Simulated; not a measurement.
# Angle-resolved view of the (111) face of rock-salt YN (12-atom slab), part 3 of 4

Aim: the bands that angle-resolved photoemission would see on the (111) face of rock-salt YN (12-atom slab), and the vacuum level.

DFT, LDA, plane-wave PAW, default files, scalar-relativistic.

So far, gap on the k-mesh (eV): step 2 (the crystal that the slab is cut from) 0.0868.

### 4. Layer-resolved bands, DOS and potential (continued)

A(k,E), top over k along the path and E. Zero: Fermi level.

Values in eV⁻¹, 12 rows by 16 columns, each cell a mean:
```
0.57 0.46 0.56 1.13 1.08 0.87 0.78 0.82 0.88 1.22 0.89 0.42 0.45 0.39 0.44 0.57
0.71 0.70 0.48 0.39 0.82 1.49 2.04 1.91 1.29 0.74 0.86 0.93 0.95 0.97 0.80 0.73
0.92 0.81 0.58 0.53 0.82 0.61 0.12 0.27 0.75 0.55 0.41 0.40 0.50 0.57 0.77 0.91
1.00 1.11 1.54 1.63 0.72 0.11 0.07 0.08 0.18 1.00 1.25 1.14 1.02 1.04 1.07 1.00
0.06 0.06 0.07 0.10 0.50 0.89 0.90 0.90 0.86 0.37 0.13 0.14 0.14 0.09 0.06 0.06
0.04 0.04 0.05 0.08 0.12 0.16 0.20 0.19 0.14 0.11 0.10 0.11 0.12 0.09 0.05 0.04
0.26 0.27 0.29 0.33 0.35 0.38 0.43 0.41 0.37 0.38 0.40 0.39 0.40 0.34 0.25 0.26
1.68 1.73 1.66 1.19 1.20 1.59 1.63 1.64 1.44 1.21 1.51 1.64 1.64 1.67 1.73 1.67
0.85 0.82 0.88 1.28 1.21 0.62 0.30 0.37 0.91 1.24 0.86 0.51 0.35 0.56 0.78 0.85
0.04 0.04 0.05 0.05 0.06 0.29 0.46 0.43 0.15 0.06 0.10 0.34 0.47 0.27 0.06 0.04
0.01 0.01 0.01 0.01 0.02 0.02 0.02 0.02 0.02 0.02 0.02 0.02 0.02 0.02 0.01 0.01
0.01 0.01 0.01 0.01 0.01 0.01 0.01 0.01 0.01 0.01 0.01 0.01 0.01 0.01 0.01 0.01
```
Columns: k along the path (Å⁻¹) from 0 to 2.87; rows upwards: E (eV) from -7.7 to 3.24.

A(k,E), middle over k along the path and E. Zero: Fermi level.

Ten even steps from '_' (0.01 eV⁻¹) to '@' (3.42 eV⁻¹), each cell a mean:
```
==::....______......--------====::........________....__..--
__::--::..........::--==++==--....______________________..__
____..::----------::....__........__________________________
________________________________....__________________..____
__________________________________......__________....______
________________________________________..........__________
____________________________________________________________
__________________________________________......____________
____________________::--==--::..__________......____________
__________..::--==++++==----==++++==--------::::::::..______
******##%%%%%%##++==----::::----==++++==========++++**++++**
@@%%%%%%##++++======----------======++********++**##%%@@@@@@
::::------::::::----============------------======----::::::
++--::::::==++==::................::--::......__......::--++
__..............::::..______....::::..::::....____..::::..__
____________________..........____________....::....________
____________________________________________________________
____________________________________________________________
____________________________________________________________
____________________________________________________________
____________________________________________________________
____________________________________________________________
```
Columns: k along the path (Å⁻¹) from 0 to 2.87; rows upwards: E (eV) from -7.7 to 3.24.

A(k,E), bottom over k along the path and E. Zero: Fermi level.

Ten even steps from '_' (0.00 eV⁻¹) to '@' (2.78 eV⁻¹), each cell a mean:
```
________________..____________________....________..________
____________________________________________________________
____________________________________________________________
____________________________________________________________
____________________________________________________________
__________________....::----::....______..........__________
++++++**####%%@@@@@@@@@@@@@@@@@@@@@@@@%%##########******++++
####**++====--::--====--::::======::::::--------==++****####
::----====++++++--..............::==++++================--::
------::::............................................::----
::::::........................................::::::....::::
____..............__....................................____
____________________________________________________________
____________________________________________________________
____________________________________________________________
____________________________________________________________
____________________________________________________________
____________________________________________________________
____________________________________________________________
____________________________________________________________
____________________________________________________________
____________________________________________________________
```
Columns: k along the path (Å⁻¹) from 0 to 2.87; rows upwards: E (eV) from -7.7 to 3.24.

Peaks of A(k,E) at the labelled points: for each region the eleven nearest the zero at most, each over 6 % of that point's highest, and the highest may be left out; weight and spread sum the levels within three half widths or 0.3 eV, so near peaks share levels. Peaks of the spectral function, the first 40 of 112 rows:

| point | weight on | E (eV) | A (1/eV) | weight near the peak | rms spread of levels (eV) |
| --- | --- | --- | --- | --- | --- |
| K | total | -2.84 | 6.265 | 3 | 0.087 |
| K | total | -2.66 | 9.071 | 4 | 0.159 |
| K | total | -2.22 | 11.44 | 6 | 0.14 |
| K | total | -2.04 | 9.137 | 5 | 0.114 |
| K | total | -1.26 | 4.283 | 1 | 0 |
| K | total | -0.28 | 5.554 | 2 | 0.06 |
| K | total | -0.2 | 5.652 | 2 | 0.06 |
| K | total | 0.12 | 4.512 | 1 | 0 |
| K | total | 0.84 | 4.136 | 1 | 0 |
| K | total | 1.94 | 4.123 | 1 | 0 |
| K | total | 2.84 | 5.31 | 2 | 0.074 |
| K | top | -4.4 | 3.315 | 0.811 | 0 |
| K | top | -3.78 | 4.008 | 1.04 | 0.026 |
| K | top | -3.4 | 2.713 | 0.627 | 0.007 |
| K | top | -2.84 | 0.68 | 0.166 | 0.068 |
| K | top | 0.12 | 3.977 | 0.985 | 0 |
| K | top | 0.84 | 3.677 | 0.912 | 0 |
| K | top | 1.94 | 2.769 | 0.688 | 0 |
| K | top | 2.84 | 1.084 | 0.311 | 0.065 |
| K | middle | -3.7 | 1.116 | 0.321 | 0.146 |
| K | middle | -3.4 | 3.509 | 1.141 | 0.081 |
| K | middle | -3.24 | 2.029 | 1.141 | 0.081 |
| K | middle | -2.3 | 6.254 | 2.828 | 0.102 |
| K | middle | -2.24 | 6.168 | 2.833 | 0.103 |
| K | middle | 2.98 | 1.735 | 1.013 | 0.161 |
| K | middle | 3.22 | 2.282 | 1.051 | 0.165 |
| K | bottom | -2.7 | 0.504 | 0.119 | 0.031 |
| K | bottom | -2 | 1.192 | 0.32 | 0.039 |
| K | bottom | -1.26 | 3.949 | 0.983 | 0 |
| K | bottom | -0.28 | 5.028 | 1.915 | 0.06 |
| K | bottom | -0.2 | 5.141 | 1.915 | 0.06 |
| Γ | total | -2.56 | 5.985 | 3 | 0.089 |
| Γ | total | -2.4 | 8.97 | 3 | 0.089 |
| Γ | total | -1.78 | 8.58 | 3 | 0.132 |
| Γ | total | -1.5 | 5.108 | 3 | 0.132 |
| Γ | total | -1.1 | 8.681 | 3 | 0.125 |
| Γ | total | -0.84 | 4.945 | 3 | 0.125 |
| Γ | total | -0.2 | 4.465 | 1 | 0 |
| Γ | total | 0.22 | 8.213 | 2 | 0 |
| Γ | total | 1.94 | 12.23 | 3 | 0.003 |

The DOS has structure finer than the step of the table below, so its rows give means over 1 eV, whole bins alone (the curve runs from -25.2 to 3.02 eV). Peaks (eV: height): total -21.6: 20.2, -21.0: 25.0, -3.5: 15.1, -2.3: 16.6; N 2p -3.5: 9.83, -2.8: 10.2, -2.3: 11.6, 0.0: 7.56; Y 4d -2.3: 4.13, 0.0: 4.22, 2.3: 4.70, 2.8: 4.70; N 2s -13.5: 4.34, -12.1: 6.11, -11.0: 5.04; Y 5s -12.2: 0.614, -3.8: 0.695, -3.5: 0.702, -0.1: 0.678.

* holds the states left over by the projection beside any projected weight of its own. Table of DOS by E, zero at the Fermi level; means over each step; values in states/eV/cell:

| E (eV) | total | N 2p | Y 4d | N 2s | Y 5s | Y 5p* | Y 4p |
| --- | --- | --- | --- | --- | --- | --- | --- |
| -24 | 0.0210 | 3.3e-4 | 3.5e-4 | 7.3e-4 | 1.6e-4 | 0 | 0.0195 |
| -23 | 5.67 | 0.0784 | 0.0724 | 0.0676 | 0.0430 | 0 | 5.41 |
| -22 | 9.51 | 0.170 | 0.186 | 0.181 | 0.126 | 0 | 8.84 |
| -21 | 18.0 | 0.269 | 0.189 | 0.102 | 0.0965 | 0 | 17.4 |
| -20 | 2.77 | 0.0318 | 0.0136 | 0.00666 | 0.00445 | 0 | 2.71 |
| -19 | 0 | 0 | 0 | 0 | 0 | 0 | 0 |
| -18 | 0 | 0 | 0 | 0 | 0 | 0 | 0 |
| -17 | 0 | 0 | 0 | 0 | 0 | 0 | 0 |
| -16 | 0 | 0 | 0 | 0 | 0 | 0 | 0 |
| -15 | 0 | 0 | 0 | 0 | 0 | 0 | 0 |
| -14 | 0.783 | 4.3e-4 | 0.105 | 0.520 | 0.109 | 0.0465 | 0 |
| -13 | 3.40 | 0.00283 | 0.601 | 2.28 | 0.311 | 0.197 | 0 |
| -12 | 5.79 | 0.00632 | 0.907 | 4.13 | 0.363 | 0.380 | 0 |
| -11 | 2.03 | 0.0109 | 0.182 | 1.68 | 0.0899 | 0.0729 | 0 |
| -10 | 3.3e-4 | 0 | 2.7e-5 | 2.9e-4 | 3.7e-6 | 1.3e-5 | 0 |
| -9 | 0 | 0 | 0 | 0 | 0 | 0 | 0 |
| -8 | 0 | 0 | 0 | 0 | 0 | 0 | 0 |
| -7 | 0 | 0 | 0 | 0 | 0 | 0 | 0 |
| -6 | 0 | 1.2e-5 | 8.2e-6 | 0 | 3.6e-6 | 0 | 0 |
| -5 | 1.67 | 0.913 | 0.521 | 0.0114 | 0.187 | 0.0329 | 0 |
| -4 | 6.34 | 3.93 | 1.75 | 0.0415 | 0.481 | 0.140 | 0 |
| -3 | 9.29 | 6.20 | 2.40 | 0.0744 | 0.363 | 0.258 | 0 |
| -2 | 11.4 | 8.08 | 2.79 | 0.0719 | 0.103 | 0.406 | 0 |
| -1 | 3.45 | 2.46 | 0.737 | 0.0234 | 0.142 | 0.0923 | 0 |
| 0 | 7.01 | 3.70 | 2.54 | 0.0898 | 0.458 | 0.223 | 0 |
| 1 | 2.40 | 0.422 | 1.84 | 0.0134 | 0.0513 | 0.0774 | 0 |
| 2 | 4.25 | 0.674 | 3.28 | 0.0372 | 0.128 | 0.135 | 0 |

Sums over each group's atoms; a table of it gives point samples, which can step over narrow peaks. Table of DOS of the group by E, zero at the Fermi level; 7 of 18 lines; values in states/eV:

| E (eV) | other layers: N 2p | other layers: N 2s | other layers: Y 4d | layer 2: N 2p | middle: N 2p | layer 1: Y 4d | layer 3: Y 4d |
| --- | --- | --- | --- | --- | --- | --- | --- |
| -24 | 0 | 0 | 0 | 0 | 0 | 0 | 0 |
| -23 | 0.00467 | 0.00399 | 0.00265 | 0.0900 | 7.5e-5 | 0.0563 | 0.0401 |
| -22 | 0.101 | 0.128 | 0.0728 | 0.0312 | 0.0261 | 0.0223 | 0.0653 |
| -21 | 0.253 | 0.0845 | 0.148 | 0.00136 | 0.0778 | 7.7e-4 | 0.0116 |
| -20 | 0.00250 | 9.2e-5 | 6.5e-4 | 0 | 0 | 0 | 0 |
| -19 | 0 | 0 | 0 | 0 | 0 | 0 | 0 |
| -18 | 0 | 0 | 0 | 0 | 0 | 0 | 0 |
| -17 | 0 | 0 | 0 | 0 | 0 | 0 | 0 |
| -16 | 0 | 0 | 0 | 0 | 0 | 0 | 0 |
| -15 | 0 | 0 | 0 | 0 | 0 | 0 | 0 |
| -14 | 4.3e-5 | 0.00842 | 4.9e-5 | 1.5e-5 | 7.2e-6 | 0.00151 | 2.0e-4 |
| -13 | 5.8e-4 | 0.323 | 0.0394 | 3.2e-4 | 2.5e-4 | 0.0122 | 0.0219 |
| -12 | 0.00684 | 3.93 | 0.843 | 2.5e-4 | 0.00105 | 0.00267 | 0.0392 |
| -11 | 0.0254 | 3.81 | 0.418 | 0 | 1.2e-5 | 0 | 7.9e-6 |
| -10 | 0 | 0 | 0 | 0 | 0 | 0 | 0 |
| -9 | 0 | 0 | 0 | 0 | 0 | 0 | 0 |
| -8 | 0 | 0 | 0 | 0 | 0 | 0 | 0 |
| -7 | 0 | 0 | 0 | 0 | 0 | 0 | 0 |
| -6 | 0 | 0 | 0 | 0 | 0 | 0 | 0 |
| -5 | 0.210 | 0.00765 | 0.0749 | 0.627 | 0.0375 | 0.246 | 0.222 |
| -4 | 0.988 | 0.0208 | 0.423 | 1.42 | 0.584 | 0.308 | 0.365 |
| -3 | 3.28 | 0.0302 | 1.07 | 0.304 | 0.958 | 0.132 | 0.243 |
| -2 | 6.23 | 0.0585 | 1.86 | 0.0587 | 2.23 | 0.0498 | 0.224 |
| -1 | 2.82 | 0.0114 | 0.771 | 0.00629 | 0.109 | 0.0134 | 0.0247 |
| 0 | 5.96 | 0.101 | 0.866 | 0.166 | 0.0938 | 1.97 | 0.606 |
| 1 | 0.214 | 0.00232 | 0.411 | 0.100 | 0.0369 | 0.572 | 0.150 |
| 2 | 0.269 | 0.00636 | 0.803 | 0.186 | 0.0765 | 1.14 | 0.475 |

Simulated valence spectra by photon energy, shown to 13 eV, since a deeper line would dwarf them at some energies; the 100 % can be that line's tail at the edge; this run's widths, added to any smearing of the DOS itself: Gaussian 0.2 eV, Lorentzian 0.05 eV plus 0.05 an eV of depth. Intensity against binding energy, zero at the Fermi level; values in % of the maximum within 13 eV:

| binding energy (eV) | 21.2 eV | 40.8 eV | 150 eV | 1486.7 eV | 9251.7 eV |
| --- | --- | --- | --- | --- | --- |
| -1 | 0.722 | 0.562 | 0.795 | 1.80 | 2.35 |
| 0 | 37.2 | 16.4 | 27.3 | 41.0 | 26.3 |
| 1 | 19.1 | 7.38 | 12.9 | 18.1 | 11.2 |
| 2 | 73.3 | 40.7 | 57.2 | 55.3 | 23.7 |
| 3 | 62.4 | 47.8 | 56.1 | 45.9 | 28.8 |
| 4 | 51.6 | 50.0 | 51.7 | 38.7 | 30.9 |
| 5 | 19.3 | 19.3 | 20.0 | 17.0 | 14.8 |
| 6 | 1.67 | 1.79 | 2.23 | 4.09 | 5.38 |
| 7 | 0.698 | 0.903 | 1.44 | 3.97 | 5.70 |
| 8 | 0.401 | 0.699 | 1.46 | 4.66 | 6.76 |
| 9 | 0.267 | 0.701 | 1.93 | 6.21 | 8.73 |
| 10 | 0.207 | 0.932 | 3.64 | 11.0 | 14.2 |
| 11 | - | 2.31 | 14.5 | 43.8 | 50.7 |
| 12 | - | 8.11 | 46.3 | 92.9 | 94.4 |

Maxima picked by a test of local sharpness, so broad peaks and shoulders can be missing; peaks within 0.45 eV of a curve's cut are left out. Valence peaks, by row:

| photon energy (eV) | binding energy (eV) | height (% of the maximum within 13 eV) | main shell | its share (%) |
| --- | --- | --- | --- | --- |
| 21.2 | 3.55 | 99.27 | N 2p | 63.88 |
| 21.2 | 2.7 | 100 | N 2p | 65.34 |
| 21.2 | 2.35 | 97.14 | N 2p | 66.51 |
| 21.2 | 0.1 | 53.41 | Y 4d | 63.67 |
| 40.8 | 22.7 | 59.31 | Y 4p | 96.84 |
| 40.8 | 21.75 | 57.12 | Y 4p | 96.21 |
| 40.8 | 13.4 | 12.7 | N 2s | 76.34 |
| 40.8 | 12.55 | 11.05 | N 2s | 76.96 |
| 40.8 | 4.55 | 34.74 | N 2p | 83.02 |
| 40.8 | 3.55 | 100 | N 2p | 86.8 |
| 40.8 | 2.7 | 74.6 | N 2p | 87.19 |
| 40.8 | 0.1 | 23.3 | Y 4d | 56.84 |
| 150 | 21.55 | 85.87 | Y 4p | 94.98 |
| 150 | 13.4 | 51.38 | N 2s | 89.65 |
| 150 | 12.45 | 56.04 | N 2s | 90.37 |
| 150 | 4.55 | 35.27 | N 2p | 68.59 |
| 150 | 3.55 | 100 | N 2p | 74.87 |
| 150 | 2.7 | 88.75 | N 2p | 75.52 |
| 150 | 0.1 | 39.09 | Y 4d | 58.16 |
| 1487 | 21.25 | 947.4 | Y 4p | 99.38 |
| 1487 | 13.35 | 64.06 | N 2s | 71.07 |
| 1487 | 12.25 | 100 | N 2s | 77.42 |
| 1487 | 11.05 | 44.26 | N 2s | 78.03 |
| 1487 | 3.55 | 65.58 | Y 4d | 74.85 |
| 1487 | 2.65 | 70.57 | Y 4d | 75.99 |
| 1487 | 2.35 | 70.93 | Y 4d | 76 |
| 1487 | 0.1 | 58.9 | Y 4d | 77.55 |
| 9252 | 21.2 | 1705 | Y 4p | 99.64 |
| 9252 | 12.2 | 100 | N 2s | 70.65 |
| 9252 | 11.05 | 51.19 | N 2s | 70.74 |
| 9252 | 3.55 | 38.71 | Y 5s | 49.35 |
| 9252 | 2.7 | 33.7 | Y 4d | 43.63 |
| 9252 | 0.15 | 40.1 | Y 5s | 55.7 |

The planar mean, electrostatic potential oscillates, so the rows of the table below give means over windows of 1 Å about each position, cut where the curve ends. Its maxima inside the range that stand out by 2 % of the span (Å: eV): 1.5: 8.43, 9.3: -3.59, 10.3: -3.69, 12.1: -3.99, 13.1: -4.70, 14.9: -3.78, 15.8: -5.08, 17.7: -3.65, 20.5: -3.34. Its minima: 8.4: -12.9, 9.9: -5.26, 11.2: -13.4, 12.7: -5.76, 14.0: -13.5, 15.5: -5.91, 16.7: -13.5, 19.5: -14.1, 22.1: -15.0.

From the Fermi level. The planar mean, electrostatic potential by z; means over each step:

| z (Å) | planar mean, electrostatic potential (eV) |
| --- | --- |
| 0 | 7.00 |
| 1 | 7.98 |
| 2 | 8.43 |
| 3 | 8.43 |
| 4 | 8.42 |
| 5 | 8.39 |
| 6 | 7.19 |
| 7 | -1.50 |
| 8 | -8.78 |
| 9 | -7.38 |
| 10 | -4.57 |
| 11 | -10.9 |
| 12 | -6.36 |
| 13 | -5.77 |
| 14 | -11.7 |
| 15 | -5.26 |
| 16 | -7.38 |
| 17 | -10.8 |
| 18 | -5.25 |
| 19 | -10.1 |
| 20 | -8.55 |
| 21 | -6.89 |
| 22 | -13.2 |
| 23 | -5.34 |
| 24 | 2.58 |
| 25 | 4.17 |
| 26 | 4.41 |
| 27 | 4.44 |
| 28 | 4.73 |
| 29 | 5.88 |

The intensity has structure finer than the step of the table below, so its rows give means over 2 eV, whole bins alone (the curve runs from -25.2 to 1.43 eV). Peaks (eV: height): Y L-beta2 -12.4: 23.2, -2.5: 99.9; N K -2.4: 99.8; N K, E along x -2.4: 98.8; N K, E along y -2.4: 98.8; N K, E along z -2.3: 102, -0.3: 42.8.

Shapes are the site's partial DOS without matrix elements, which overweights lines from ligand s bands. Table of intensity by emission energy less the core level's binding energy, zero at the Fermi level; means over each step; values in % of the unpolarised maximum:

| emission energy less the core level's binding energy (eV) | Y L-beta2 | N K | N K, E along x | N K, E along y | N K, E along z |
| --- | --- | --- | --- | --- | --- |
| -24 | 2.37 | 0.403 | 0.419 | 0.419 | 0.369 |
| -22 | 5.05 | 1.64 | 1.68 | 1.68 | 1.58 |
| -20 | 3.78 | 0.986 | 0.995 | 0.995 | 0.966 |
| -18 | 2.43 | 0.179 | 0.182 | 0.182 | 0.174 |
| -16 | 3.86 | 0.113 | 0.113 | 0.113 | 0.112 |
| -14 | 12.4 | 0.129 | 0.127 | 0.127 | 0.131 |
| -12 | 20.7 | 0.219 | 0.191 | 0.191 | 0.274 |
| -10 | 9.43 | 0.277 | 0.253 | 0.253 | 0.326 |
| -8 | 7.22 | 0.503 | 0.503 | 0.503 | 0.501 |
| -6 | 19.0 | 3.47 | 3.42 | 3.42 | 3.55 |
| -4 | 67.5 | 42.9 | 43.5 | 43.5 | 41.8 |
| -2 | 87.6 | 77.1 | 78.0 | 78.0 | 75.2 |
| 0 | 40.6 | 22.0 | 19.8 | 19.8 | 24.6 |

Window up to 3.0 eV. Shell moments, by row:

| element | shell | occupied states an atom | centre of occupied part (eV) | rms width of occupied part (eV) | centre up to the window's top (eV) | rms width up to the window's top (eV) |
| --- | --- | --- | --- | --- | --- | --- |
| Y | 5s | 0.4501 | -7.796 | 6.554 | -6.577 | 6.849 |
| Y | 4p | 5.725 | -21.48 | 0.7804 | -21.48 | 0.7804 |
| Y | 5p* | 0.2884 | -6.352 | 4.987 | -4.824 | 5.463 |
| Y | 4d | 1.926 | -4.781 | 5.097 | -2.03 | 5.052 |
| N | 2s | 1.54 | -12.25 | 2.7 | -12.09 | 3.071 |
| N | 2p | 4.082 | -2.839 | 3.071 | -2.439 | 3.157 |

Shapes are the site's partial DOS without matrix elements, which overweights lines from ligand s bands. Emission peaks, by row:

| line | energy (eV) | height (%) |
| --- | --- | --- |
| Y L-beta2 | -12.35 | 23.23 |
| Y L-beta2 | -2.5 | 100 |
| N K | -2.35 | 100 |
| N K | -0.3 | 34.5 |
| N K, E along x | -2.35 | 98.95 |
| N K, E along y | -2.35 | 98.95 |
| N K, E along z | -2.3 | 102.2 |
| N K, E along z | -0.3 | 42.92 |

The spectra weight each projected shell by its atomic cross section (Dirac–Hartree–Slater) and angular factor, for linear light with the analyser at 54.7° from the polarisation. Broadening, on top of any smearing of the DOS itself: a Gaussian of 0.2 eV and a Lorentzian of 0.05 eV plus 0.05 times the binding energy (full widths), Fermi edge at 20 K. Each atom is damped by exp[−depth/(λ cos θ)], θ = 0° from the normal, λ from the universal curve. Curves are cut 10 eV under the photon energy, above any shell that the free atom's threshold puts out of reach, or at the lower edge of the window: 10.8 eV at 21.2 eV, 25.2 eV at 40.8 eV, 25.2 eV at 150 eV, 25.2 eV at 1486.7 eV and 25.2 eV at 9251.7 eV. A star in tables and legends marks shells that hold the states left over by the projection (0.4 % of the filled ones), a stand-in for orbitals that the files don't project on. Dipole terms alone, which is rough above 3 keV; no background, satellites or final-state effects.

Share of each shell in the spectrum's area (%), by photon energy:

| shell | 21.2 eV | 40.8 eV | 150 eV | 1486.7 eV | 9251.7 eV |
| --- | --- | --- | --- | --- | --- |
| Y 5s | 0.1 | 0.2 | 0.6 | 0.7 | 1.9 |
| Y 4p | 0.0 | 45.6 | 41.2 | 86.4 | 93.4 |
| Y 4d | 37.7 | 8.5 | 11.0 | 5.8 | 1.0 |
| N 2s | 0.0 | 5.7 | 21.0 | 6.2 | 3.4 |
| N 2p | 62.1 | 40.0 | 26.1 | 0.8 | 0.1 |

The run (SCF, states at listed k-points, fields at the nuclei and DOS, LDA, YN, 12 atoms, k-mesh 12×12×1, cutoff 420 eV) took 77 s on 2 threads of Arm Neoverse V1, shared host.

[end of part 3 of 4]

[Logs are printed without paths, hosts, clocks, repeated set-up lines and the standing remarks that a program may print on its own settings, such as how far it seeks lower states.]

[Hosts, paths, dates, database ids (printed as entryN), source tags and the programs' standing remarks are cut or masked in the printed files.]

[Maps of the electrostatic potential energy from the program leave out the sawtooth potential of an applied field or a dipole correction, so their vacuum need not be flat; work functions include it.]
